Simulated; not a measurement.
**How many bands does the GW gap of BiOCl (P4/nmm) need?**

Aim: see how the G0W0 gap of BiOCl (P4/nmm) on PBE moves with empty bands and screening cutoff, and what each rung costs.

Calculated with an electronic-structure code; G0W0 on PBE, plane waves, PAW.

**1. The structure**

Symmetry: P4/nmm, No. 129, tetragonal system. The conventional cell has a = 3.886 Å, b = 3.886 Å, c = 7.349 Å, α = 90.00°, β = 90.00°, γ = 90.00°. Nearest to Bi lie 4 O at 2.31 Å and 4 Cl at 3.06 Å. Nearest to Cl lie 4 Bi at 3.06 Å. Nearest to O lie 4 Bi at 2.31 Å. Farther neighbours and most contacts between anions are not listed.

The cell and positions come from the Crystallography Open Database and are kept as given unless a step says otherwise. Spin-orbit coupling is left out unless a step names it. The default PAW set here is soft_2. Its files were made with PBE.

**2. 251 empty bands, screening to 100 eV**

G0W0 replaces the xc potential by the self-energy, built once from these orbitals. Only a window of levels is corrected, while the sums run over the empty bands that the input names.

Input file input.yaml:

```yaml
crystal:
  lattice:
    - [3.88551, 0.0, 0.0]
    - [0.0, 3.88551, 0.0]
    - [0.0, 0.0, 7.3489]
  atoms:
    - { symbol: Bi, position: [0.5, 0.0, 0.32904] }
    - { symbol: Bi, position: [0.0, 0.5, 0.67096] }
    - { symbol: Cl, position: [0.0, 0.5, 0.1472] }
    - { symbol: Cl, position: [0.5, 0.0, 0.8528] }
    - { symbol: O, position: [0.0, 0.0, 0.5] }
    - { symbol: O, position: [0.5, 0.5, 0.5] }
kpoints:
  mp_grid: { grid: [4, 4, 2] }
hamiltonian:
  xc: pbe
scf:
  occupations: { method: fixed }
gw:
  n_empty_bands: 251
  ecut_chi: 100.0
  qp_bands: [v2, c2]
  qp_kpoints: band_edges
  screening: { model: contour_deformation }
```

Run with:

```sh
$ dft run input.yaml --threads 3 --pin off --max-ram 64512MiB --backend cuda --events-out ev --progress --plain --runs-dir out --devices 1 --max-vram 24GiB  # rebuilt from the run's record
```

Numbers of over 12 decimals in the logs are rounded to 6 here.

The log of the run:

```text
GPUs: using 1 of 1 available (devices: 1).
Engine: dft, x86_64-unknown-linux-gnu
Pseudopotentials: kind: paw
Pseudopotential: Bi, paw, valence charge 15, recommended cutoff 420 eV (normal), Bi.paw
Pseudopotential: Cl, paw, valence charge 7, recommended cutoff 420 eV (normal), Cl.paw
Pseudopotential: O, paw, valence charge 6, recommended cutoff 420 eV (normal), O.paw
Functional definition: PBE
  parameter kappa = 0.804
  parameter beta = 0.066725
  exchange = pbe_x(kappa = kappa, mu = beta*pi^2/3)
  correlation = pbe_c(beta = beta)
device memory: the entry about to start is reckoned to put 1.4 GiB on a device that reports 66.1 GiB free (of which the cap on the GPU budget leaves the run 24.0 GiB)
GPU FFT provider: cuFFT
GPU libraries: cuBLAS 13.8.1, cuFFT 12.4.0, cuSOLVER 12.3.2
Crystal: 6 atoms, lattice volume = 110.948 Å³
Basis set: ecut = 420 eV, 2177 PW (Γ)
Bands: 34, of which v1, the nominal top of the filled ones, is band 28 counted from 1 (27 counted from 0)
Symmetry: 16 space group operations
Space group: P4/nmm (ITA 129), of the structure as read, at distance tolerance 4.8e-5 Å
k-points: 12 of 32
Non-local potential: Bi, projectors of the file, l = 0: 2, l = 1: 2, l = 2: 2, l = 3: 2
Non-local potential: Cl, projectors of the file, l = 0: 2, l = 1: 2, l = 2: 2
Non-local potential: O, projectors of the file, l = 0: 2, l = 1: 2, l = 2: 1
PAW form: soft (Blöchl's): semilocal exchange-correlation on the pseudo side does not see the compensation charge
PAW one-centre angular grid: Bi, 590 points (default); XC on 64 Gauss nodes
PAW one-centre angular grid: Cl, 110 points (default); XC on 64 Gauss nodes
PAW one-centre angular grid: O, 110 points (default); XC on 64 Gauss nodes
Initial density: superposition of atomic densities (neutral atoms: chi_scale 0, normalization atom), corrected by the library's trained network
Initial wavefunctions: pseudopotential atomic-orbital guess
GPU buffer pool allocated for 36450 grid points (all kernels)
GPU transforms: local potential and band sums: pruned to the plane-wave sphere, on 25×25×50
Functional: x = pbe(κ = 0.804, μ = 0.219515), c = pbe(β = 0.066725)
SCF iter   1: F=—  HF=-28089.399727 eV  |F-HF|=—  |Δ(HF+E_count)|=         —  Δρ=1.42e-3  dr2=1.47e-3  ethr=1.77e-3  ⟨swp⟩=5.0  Hψ=1545  notcnv=0  defer=47
preconditioner: auto → Resta (q_TF=auto, 2.434 Å⁻¹)  ε∞=3.5  [insulator: Δε(μ)=2.714 eV  Ē_g=16.760 eV  n_scr=28 (ndim 8)  ℏωp=26.4 eV  f_vac=0.006  ε∞_Penn≈3.5]
SCF iter   2: F=—  HF=-28089.399960 eV  |F-HF|=—  |Δ(HF+E_count)|=   2.32e-4  Δρ=7.95e-4  dr2=3.34e-4  ethr=2.63e-6  ⟨swp⟩=2.6  Hψ=877  notcnv=0  defer=48
SCF iter   3: F=—  HF=-28089.400297 eV  |F-HF|=—  |Δ(HF+E_count)|=   3.38e-4  Δρ=3.96e-4  dr2=1.06e-4  ethr=5.96e-7  ⟨swp⟩=2.0  Hψ=593  notcnv=0  defer=48
SCF iter   4: F=—  HF=-28089.400456 eV  |F-HF|=—  |Δ(HF+E_count)|=   1.59e-4  Δρ=8.52e-5  dr2=6.45e-6  ethr=1.89e-7  ⟨swp⟩=2.2  Hψ=635  notcnv=0  defer=39
SCF iter   5: F=—  HF=-28089.400458 eV  |F-HF|=—  |Δ(HF+E_count)|=   1.28e-6  Δρ=2.57e-5  dr2=4.25e-7  ethr=1.15e-8  ⟨swp⟩=2.8  Hψ=732  notcnv=0  defer=22
SCF iter   6: F=-28089.400458 eV  HF=-28089.400458 eV  |F-HF|=3.10e-8  |Δ(HF+E_count)|=   6.29e-7  Δρ=6.11e-6  dr2=2.51e-8  ethr=1.79e-10  ⟨swp⟩=9.2  Hψ=1635  notcnv=0
SCF 1 converged in 6 iterations: F = -28089.400458 eV  dr2 = 2.51e-8
  greatest PAW one-centre occupation: 0.991 electrons in one spin orbital (limit 2), on the Bi atom at site 1 (counted from 0), in its partial waves of l = 2
device memory: the entry about to start is reckoned to put 1.9 GiB on a device that reports 66.1 GiB free (of which the cap on the GPU budget leaves the run 24.0 GiB)
NSCF: frozen V_eff on 12 k-points
the band table was solved once the SCF had ended and its energy, with any forces and stress, was formed, with the checks that follow a solve (1614 applications of the Hamiltonian). They found nothing against the state; the energy, forces and stress were not computed again (output.eigenvalues in the input reference)
device memory: the entry about to start is reckoned to put 4.2 GiB on a device that reports 66.1 GiB free (of which the cap on the GPU budget leaves the run 24.0 GiB)
NSCF: frozen V_eff on 12 k-points
G₀W₀ screening: q 1/12
[... further progress lines ...]
SCF converged after 6 iterations
Free energy (F): -28089.400458 eV
Harris-Foulkes:  -28089.400458 eV  (|F-HF|=3.10e-8)
Internal energy: -28089.400458 eV  (E = F + TS)
E sigma→0 (E₀):  -28089.400458 eV
Fermi energy:    7.855748 eV
--- Per-component energies (eV) ---
  E_band       = -195.363495
  E_kinetic    = 1276.490008
  E_local      = -4726.448253  (includes V_loc(G=0)·N_el)
  E_nonlocal   = 1282.353699
  E_hartree    = 1667.607031
  E_xc         = -667.861234
  E_vxc        = -724.925097  (∫ρ·V_xc dr)
  E_paw        = -22960.652727  (= ΣΔE_a)
  E_vpaw       = -638.054941  (= ΣTr[D̂ρ^β])
  E_aug_tail   = 0.004287  (compensation charges beyond the density's cutoff)
  E_ewald      = -3960.893269
  E_smearing   = -0.000000  (= −TS)
  E_closure    = 0.000000  (closes the sum)
  Σ components = -28089.400458   (vs F -28089.400458, Δ=0.00e0)
--- Band table (eV; the first three rows and the last of 12) ---
  k-point 0: bands = [... 24 lower, 6.8671, 6.8671, 6.9540, 7.1891, 11.0669, 11.7666, 13.3116, 13.3116, ... 2 higher]
  k-point 1: bands = [... 24 lower, 7.1252, 7.1252, 7.5311, 7.5550, 10.5742, 10.9879, 13.3304, 13.3304, ... 2 higher]
  k-point 2: bands = [... 24 lower, 6.8721, 7.3780, 7.5722, 7.6281, 12.3154, 12.6715, 12.7969, 13.0129, ... 2 higher]
  k-point 11: bands = [... 24 lower, 6.5172, 6.5172, 7.2835, 7.2835, 12.4544, 12.4544, 14.0456, 14.0456, ... 2 higher]
--- G₀W₀: contour deformation, 6 samples at zero and on the imaginary axis and 1 off it, 32 q-points, 251 empty bands' worth ---
  eigenvalues of the whole cell's RPA ε∞ on this k-mesh (on a slab, of 1 + 4πα/V) = 4.9991, 6.3157, 6.3157; static W/v taken at q = 0 is 0.171131
  bands read: the sum over 279 bands ends inside a degenerate multiplet in 6 slots, whose members it reads at an even weight; the widest, k=4: bands 279 to 280 (counted from 1) at 1/2 each
  gw.qp_kpoints: band_edges: 12 of 12 stored k-points solved, in 2 passes; an edge of the gap read off the rows below is read off those points alone
    ik  band        ε_KS         Σx   Σc(E_QP)       V_xc       Z   E_QP_lin       E_QP  E_QP is
     0    27      6.9540   -21.0511     3.4711   -16.8990  0.7476     6.2648     6.2731  root
     0    28      7.1891   -22.1097     3.1731   -18.4948  0.7564     6.7445     6.7473  root
     0    29     11.0669   -10.7773    -3.6159   -14.8654  0.8111    11.5411    11.5391  root
     0    30     11.7666   -10.7352    -3.5949   -14.8328  0.8041    12.2718    12.2693  root
     1    27      7.5311   -21.1959     3.0135   -17.4406  0.7568     6.7804     6.7894  root
     1    28      7.5550   -23.7797     3.7337   -19.7246  0.7476     7.2322     7.2336  root
     1    29     10.5742    -9.7900    -3.4848   -13.6576  0.8157    10.9583    10.9570  root
     1    30     10.9879    -9.4308    -3.7490   -13.6020  0.8174    11.4118    11.4102  root
     2    27      7.5722   -22.6082     3.0881   -19.1545  0.7586     7.2048     7.2065  root
     2    28      7.6281   -21.9395     3.1228   -18.2408  0.7560     7.0472     7.0521  root
     2    29     12.3154   -11.3337    -3.6204   -15.5968  0.7966    12.9625    12.9581  root
     2    30     12.6715   -10.7963    -3.8760   -15.2949  0.7963    13.2989    13.2942  root
     3    27      7.3507   -21.6117     3.1977   -17.7712  0.7542     6.7012     6.7078  root
     3    28      7.7849   -22.9612     3.1177   -19.4941  0.7579     7.4340     7.4355  root
     3    29     12.0314   -11.4502    -3.5291   -15.5800  0.7973    12.6360    12.6322  root
     3    30     12.3302   -10.9708    -3.7415   -15.3104  0.7989    12.9322    12.9282  root
     4    27      7.8545   -22.1579     2.8224   -18.8952  0.7632     7.4117     7.4142  root
     4    28      7.8545   -22.1579     2.8224   -18.8952  0.7632     7.4117     7.4142  root
     4    29     12.5699   -11.1775    -3.6046   -15.3895  0.7958    13.1812    13.1773  root
     4    30     12.5699   -11.1775    -3.6046   -15.3895  0.7958    13.1812    13.1773  root
     5    27      7.8557   -21.9777     2.8588   -18.6357  0.7623     7.3694     7.3725  root
     5    28      7.8557   -21.9777     2.8588   -18.6357  0.7623     7.3694     7.3725  root
     5    29     12.3737   -10.8286    -3.5938   -14.9870  0.7998    12.9416    12.9383  root
     5    30     12.3737   -10.8286    -3.5938   -14.9870  0.7998    12.9416    12.9383  root
[...]
10    27      7.2832   -26.2003     4.7693   -21.2746  0.7315     7.1265     7.1268  root
    10    28      7.2832   -26.2003     4.7693   -21.2746  0.7315     7.1265     7.1268  root
    10    29     12.0685   -10.7866    -3.6645   -15.0026  0.8056    12.6230    12.6200  root
    10    30     12.0685   -10.7866    -3.6645   -15.0026  0.8056    12.6230    12.6200  root
    11    27      7.2835   -26.1965     4.7660   -21.2742  0.7315     7.1268     7.1271  root
    11    28      7.2835   -26.1965     4.7660   -21.2742  0.7315     7.1268     7.1271  root
    11    29     12.4544   -12.0627    -3.6278   -16.3041  0.7968    13.0720    13.0680  root
    11    30     12.4544   -12.0627    -3.6278   -16.3041  0.7968    13.0720    13.0680  root
```

The job ended after 8.8 s (1 × NVIDIA H100 80GB HBM3 (shared by 3 runs) with 3 threads of AMD EPYC 7R13 (Zen 3), shared host; peak memory 1.4 GiB).

In the SCF lines HF is the Harris–Foulkes energy and dr2 the Hartree energy of the density residual, in eV; the loop may stop once dr2 is under the threshold and the program's other checks hold. Hψ counts applications of the Hamiltonian.

Numbers from this step:

```yaml
bands_summed: 279
rpa_eps_infinity_on_this_mesh_eigenvalues: 4.999, 6.316, 6.316
plane_waves_in_the_screening_matrix: 247
q_points_in_the_mesh: 32
g0w0_gap_on_the_mesh: 3.521 eV
k_of_the_valence_top: 0, 0.25, -0.5
k_of_the_conduction_bottom: 0, 0, -0.5
starting_gap_on_the_mesh: 2.718 eV
z_at_the_valence_top: 0.7579
z_at_the_conduction_bottom: 0.8157
least_direct_g0w0_gap_on_the_computed_points: 3.723 eV
```

The gap on the mesh goes from 2.72 eV to 3.52 eV, a correction of +0.80 eV, though a band edge has moved to another state.

**3. 712 empty bands, screening to 200 eV**

Bands and screening cutoff are moved together, since each hides the error of the other.

input.yaml: that of step 2 with these lines changed.

```diff
@@ -19,4 +19,4 @@
 gw:
-  n_empty_bands: 251
-  ecut_chi: 100.0
+  n_empty_bands: 712
+  ecut_chi: 200.0
   qp_bands: [v2, c2]
```

The log of the run:

```text
GPUs: using 1 of 1 available (devices: 1).
[...]
GPU FFT provider: cuFFT
GPU libraries: cuBLAS 13.8.1, cuFFT 12.4.0, cuSOLVER 12.3.2
Crystal: 6 atoms, lattice volume = 110.948 Å³
Basis set: ecut = 420 eV, 2177 PW (Γ)
Bands: 34, of which v1, the nominal top of the filled ones, is band 28 counted from 1 (27 counted from 0)
[... 1 set-up line as in the run before ...]
[...]
k-points: 12 of 32
[...]
GPU buffer pool allocated for 36450 grid points (all kernels)
[...]
SCF iter   1: F=—  HF=-28089.399727 eV  |F-HF|=—  |Δ(HF+E_count)|=         —  Δρ=1.42e-3  dr2=1.47e-3  ethr=1.77e-3  ⟨swp⟩=5.0  Hψ=1545  notcnv=0  defer=47
[...]
SCF iter   6: F=-28089.400458 eV  HF=-28089.400458 eV  |F-HF|=3.10e-8  |Δ(HF+E_count)|=   6.29e-7  Δρ=6.11e-6  dr2=2.51e-8  ethr=1.79e-10  ⟨swp⟩=9.2  Hψ=1635  notcnv=0
SCF 1 converged in 6 iterations: F = -28089.400458 eV  dr2 = 2.51e-8
[...]
NSCF: frozen V_eff on 12 k-points
[...]
G₀W₀ screening: q 1/12
[... further progress lines ...]
SCF converged after 6 iterations
Free energy (F): -28089.400458 eV
[...]
Internal energy: -28089.400458 eV  (E = F + TS)
E sigma→0 (E₀):  -28089.400458 eV
Fermi energy:    7.855748 eV
[...]
--- Band table (eV; the first three rows and the last of 12) ---
  k-point 0: bands = [... 24 lower, 6.8671, 6.8671, 6.9540, 7.1891, 11.0669, 11.7666, 13.3116, 13.3116, ... 2 higher]
  k-point 1: bands = [... 24 lower, 7.1252, 7.1252, 7.5311, 7.5550, 10.5742, 10.9879, 13.3304, 13.3304, ... 2 higher]
  k-point 2: bands = [... 24 lower, 6.8721, 7.3780, 7.5722, 7.6281, 12.3154, 12.6715, 12.7969, 13.0129, ... 2 higher]
  k-point 11: bands = [... 24 lower, 6.5172, 6.5172, 7.2835, 7.2835, 12.4544, 12.4544, 14.0456, 14.0456, ... 2 higher]
[...]
0    27      6.9540   -21.0511     3.1903   -16.8990  0.7445     5.9752     5.9924  root
     0    28      7.1891   -22.1097     2.8007   -18.4948  0.7521     6.3648     6.3749  root
     0    29     11.0669   -10.7773    -3.8519   -14.8654  0.8090    11.3036    11.3031  root
     0    30     11.7666   -10.7352    -3.8606   -14.8328  0.8026    12.0042    12.0036  root
     1    27      7.5311   -21.1959     2.6691   -17.4406  0.7538     6.4247     6.4449  root
     1    28      7.5550   -23.7797     3.3683   -19.7246  0.7426     6.8613     6.8683  root
     1    29     10.5742    -9.7900    -3.6759   -13.6576  0.8139    10.7662    10.7658  root
     1    30     10.9879    -9.4308    -3.9924   -13.6020  0.8164    11.1671    11.1667  root
[...]
11    27      7.2835   -26.1965     4.4287   -21.2742  0.7253     6.7861     6.7899  root
    11    28      7.2835   -26.1965     4.4287   -21.2742  0.7253     6.7861     6.7899  root
    11    29     12.4544   -12.0627    -3.9015   -16.3041  0.7943    12.7954    12.7943  root
    11    30     12.4544   -12.0627    -3.9015   -16.3041  0.7943    12.7954    12.7943  root
```

Wall time 17 s (1 × NVIDIA H100 80GB HBM3 (shared by 3 runs) with 3 threads); peak memory 2.4 GiB; 33 s of CPU time.

This step gave:

| Quantity | Value |
| --- | --- |
| bands summed | 740 |
| RPA ε∞ on this mesh (eigenvalues) | 4.965, 6.246, 6.246 |
| plane waves in the screening matrix | 741 |
| q-points in the mesh | 32 |
| G0W0 gap on the mesh | 3.737 eV |
| k of the valence top | 0, 0.25, -0.5 |
| k of the conduction bottom | 0, 0, -0.5 |
| starting gap on the mesh | 2.718 eV |
| Z at the valence top | 0.7533 |
| Z at the conduction bottom | 0.8139 |
| least direct G0W0 gap on the computed points | 3.898 eV |

Against the run with 4×4×2 mesh, 251 empty bands, screening to 100 eV, the gap moves by +0.22 eV.

**4. Changing the frequency model: 4×4×2 mesh, 712 empty bands, screening to 200 eV, plasmon pole**

A plasmon pole stands in for the full frequency dependence of the screening; this run shows what that costs in accuracy.

input.yaml: that of step 3 with these lines changed.

```diff
@@ -23,2 +23,2 @@
   qp_kpoints: band_edges
-  screening: { model: contour_deformation }
+  screening: { model: godby_needs }
```

The log of the run:

```text
GPUs: using 1 of 1 available (devices: 1).
[...]
GPU FFT provider: cuFFT
GPU libraries: cuBLAS 13.8.1, cuFFT 12.4.0, cuSOLVER 12.3.2
Crystal: 6 atoms, lattice volume = 110.948 Å³
Basis set: ecut = 420 eV, 2177 PW (Γ)
Bands: 34, of which v1, the nominal top of the filled ones, is band 28 counted from 1 (27 counted from 0)
[... 1 set-up line as in the run before ...]
[...]
k-points: 12 of 32
[...]
1    30     10.9879    -9.4308    -3.9347   -13.6020  0.8321    11.2247    11.2244  root
[...]
11    27      7.2835   -26.1965     4.5561   -21.2742  0.7518     6.9162     6.9172  root
    11    28      7.2835   -26.1965     4.5561   -21.2742  0.7518     6.9162     6.9172  root
    11    29     12.4544   -12.0627    -3.8118   -16.3041  0.8152    12.8850    12.8839  root
    11    30     12.4544   -12.0627    -3.8118   -16.3041  0.8152    12.8850    12.8839  root
[key lines of the parts left out:]
SCF converged after 6 iterations
Free energy (F): -28089.400458 eV
Fermi energy:    7.855748 eV
```

The job ended after 29 s (1 × NVIDIA H100 80GB HBM3 (shared by 3 runs) with 3 threads; peak memory 2.8 GiB; 56 s of CPU time).

This step gave:

```yaml
bands_summed: 740
plasmon_pole_fit_frequency: 26.38 eV
rpa_eps_infinity_on_this_mesh_eigenvalues: 4.965, 6.246, 6.246
plane_waves_in_the_screening_matrix: 741
g0w0_gap_on_the_mesh: 3.662 eV
k_of_the_valence_top: 0, 0.25, -0.5
k_of_the_conduction_bottom: 0, 0, -0.5
starting_gap_on_the_mesh: 2.718 eV
least_direct_g0w0_gap_on_the_computed_points: 3.830 eV
```

Against the run with 4×4×2 mesh, 712 empty bands, screening to 200 eV, the gap moves by −0.07 eV.

**5. Convergence and cost**

Times are wall times on 1 × NVIDIA H100 80GB HBM3 (shared by 3 runs) with 3 threads of AMD EPYC 7R13 (Zen 3), shared host, good to a factor of about two.

```csv
mesh,files,frequency,bands summed,cutoff (eV),start (eV),G0W0 (eV),time,host memory (GiB)
4×4×2,default PAW,contour deformation,279,100,2.718,3.521,8.8 s,1.4
4×4×2,default PAW,contour deformation,740,200,2.718,3.737,17 s,2.4
4×4×2,default PAW,plasmon pole,740,200,2.718,3.662,29 s,2.8
```

How the two edges are built up, in eV (the quasiparticle level is the starting level plus Σx plus Σc less Vxc):

```csv
run,edge,start,Σx,Σc,Vxc,Z,QP
279 bands,valence top,7.78,-22.96,3.12,-19.49,0.76,7.44
279 bands,conduction bottom,10.57,-9.79,-3.48,-13.66,0.82,10.96
740 bands,valence top,7.78,-22.96,2.71,-19.49,0.75,7.03
740 bands,conduction bottom,10.57,-9.79,-3.68,-13.66,0.81,10.77
```

 Where G0W0 reorders the edges (279 bands and 740 bands), the two states listed lie further apart at the start than the starting gap.

**6. What came out**

| Item | Value |
| --- | --- |
| 279 bands, 100 eV | 3.521 eV |
| 740 bands, 200 eV | 3.737 eV |
| estimated limit in bands and cutoff | 3.87 eV |
| mesh and start | 4×4×2, PBE |

In words: A line in one over the bands through the two rungs gives 3.87 eV, +0.13 eV from the top rung; with two points alone it is an unchecked estimate. The rungs stand 0.35 eV (279 bands) and 0.13 eV (740 bands) from it. From 279 to 740 bands the gap moves by +0.22 eV. Σc changes by −0.41 eV at the valence top and −0.19 eV at the conduction bottom, so the valence edge carries most of the change. The plasmon-pole model gives −0.07 eV against contour deformation, 7 % of the correction, and saved no time in this program. The 4×4×2 mesh misses a band edge: over a band path and its finer mesh (run apart) the PBE gap is 2.63 eV, so the G0W0 gap over the zone may lie about 0.09 eV below its value on the mesh. The 4×4×2 mesh is coarse for this cell (its supercell is 15 Å along the shortest edge). The RPA ε∞ on it, from the PBE start, is 4.97 and 6.25; such meshes misread the long-range screening, most where the gap is narrow. Where an edge is built on 6p states of lead, bismuth or thallium, scalar-relativistic gaps usually stand too wide, by a few tenths to over one eV. The many-body steps are scalar-relativistic: spin-orbit coupling is not in them.

[Paths, hosts, dates, memory and timing lines, banners, echoed tables and standing remarks are left out of the program output.]

[Logs are printed without paths, hosts, clocks, repeated set-up lines and the standing remarks that a program may print on its own settings, such as how far it seeks lower states.]

[Runs of the session that timed out or met a known fault of the program may be left out.]

[Cells called generated may have been cut or substituted from an entry of the Crystallography Open Database or the Materials Project.]

[Hosts, paths, dates, database ids (printed as entryN), source tags and the programs' standing remarks are cut or masked in the printed files.]
